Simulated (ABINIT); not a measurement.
BP (F-43m), treated twice.

```xyz
2
Lattice="0.0000 2.2690 2.2690 2.2690 0.0000 2.2690 2.2690 2.2690 0.0000" Properties=species:S:1:pos:R:3 pbc="T T T"
B     0.0000    0.0000    0.0000
P     1.1345    1.1345    1.1345
```

The cell and positions come from the Crystallography Open Database and are kept as given unless a step says otherwise.

The first (ABINIT, G0W0 on LDA, norm-conserving files, 6×6×6 mesh, 132 bands, screening to 244.9 eV, Godby-Needs plasmon pole) moved the gap on the mesh from 1.32 eV to 2.18 eV.

What gap does the second give (ABINIT, G0W0 on LDA, norm-conserving files, 6×6×6 mesh, 132 bands, screening to 244.9 eV, contour deformation)?

2.22 eV, that is +0.04 eV from the first. These two treatments agree here; that need not hold for other pole counts or grids.

A denser mesh or path gives a starting gap of 1.21 eV: the GW mesh misses a band edge, so its gaps are not the fundamental one.

Measured cost of this study's runs, whether or not they are used above (ABINIT, LDA, BP, 2 atoms, cutoff 34 Ha), all on 4 MPI ranks of Arm Neoverse V2, shared host:

| run | k-mesh | bands | screening cutoff | frequencies | wall time |
| --- | --- | --- | --- | --- | --- |
| SCF | 8×8×8 | – | – | – | 3.3 s |
| states at fixed density | 6×6×6 | 140 | – | – | 13 s |
| screening | 6×6×6 | 132 | 9 Ha | plasmon pole | 46 s |
| G0W0 self-energy | 6×6×6 | 132 | 9 Ha | plasmon pole | 7.5 min |
| screening | 6×6×6 | 132 | 9 Ha | – | 4.4 min |
| G0W0 self-energy | 6×6×6 | 132 | 9 Ha | contour deformation | 4.9 min |

Each time is that of one step. Some steps read the files of earlier runs, which need not all be listed here.

[Paths, hosts, dates, memory and timing lines, banners, echoed tables and standing remarks are left out of the program output.]

[Logs are printed without paths, hosts, clocks, repeated set-up lines and the standing remarks that a program may print on its own settings, such as how far it seeks lower states.]

[Runs of the session that timed out or met a known fault of the program may be left out.]

[Hosts, paths, dates, database ids (printed as entryN), source tags and the programs' standing remarks are cut or masked in the printed files.]

[G0W0 gaps are taken among the corrected bands and points alone; a level outside them can change the order at an edge.]

[Where the unnamed code stands beside ABINIT at settings called matched, ABINIT's density can come from a denser mesh and the files from another edition; pairs whose starting gaps differed by over 0.03 eV were left out, so agreement reads better than it is.]
